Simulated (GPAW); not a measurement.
Two runs on MgSe (P6_3mc).

```xyz
4
Lattice="4.2215 0.0000 0.0000 -2.1107 3.6559 0.0000 0.0000 0.0000 6.8167" Properties=species:S:1:pos:R:3 pbc="T T T"
Mg    2.1107    1.2186    3.3969
Mg    0.0000    2.4373    6.8052
Se    2.1107    1.2186    5.9761
Se    0.0000    2.4373    2.5678
```

The cell and positions are those that the Materials Project relaxed with its own functionals (PBE, PBE+U or r2SCAN), kept fixed. This is not the form that MgSe usually takes at ambient conditions.

The first (GPAW, G0W0 on LDA, PAW, 3×3×2 mesh, 111 bands, screening to 60 eV, Godby-Needs plasmon pole) moved the gap on the mesh from 2.40 eV to 3.74 eV.

What gap does the second give (GPAW, one-shot Hartree-Fock on LDA, PAW, 3×3×2 mesh, static)?

9.22 eV, that is +5.48 eV from the first. Without screening, exchange opens the gap far too much.

The 3×3×2 mesh is coarse for this cell, which bears on the long-range parts of exchange and screening.

Measured cost of this study's runs, whether or not they are used above (GPAW, MgSe, 4 atoms, cutoff 450 eV), all on 4 MPI ranks of Arm Neoverse V1, shared host:

| run | level | k-mesh | bands | screening cutoff | frequencies | wall time |
| --- | --- | --- | --- | --- | --- | --- |
| SCF | LDA | 6×6×4 | – | – | – | 8.9 s |
| states at fixed density | LDA | 3×3×2 | 248 | – | – | 27 s |
| G0W0 | LDA | 3×3×2 | 111 | 60 eV | plasmon pole | 14 s |
| hybrid levels | Hartree-Fock on LDA | 3×3×2 | – | – | – | 2.8 s |

Each time is that of one step. Some steps read the files of earlier runs, which need not all be listed here.

[Paths, hosts, dates, memory and timing lines, banners, echoed tables and standing remarks are left out of the program output.]

[Logs are printed without paths, hosts, clocks, repeated set-up lines and the standing remarks that a program may print on its own settings, such as how far it seeks lower states.]

[Runs of the session that timed out or met a known fault of the program may be left out.]

[Hosts, paths, dates, database ids (printed as entryN), source tags and the programs' standing remarks are cut or masked in the printed files.]
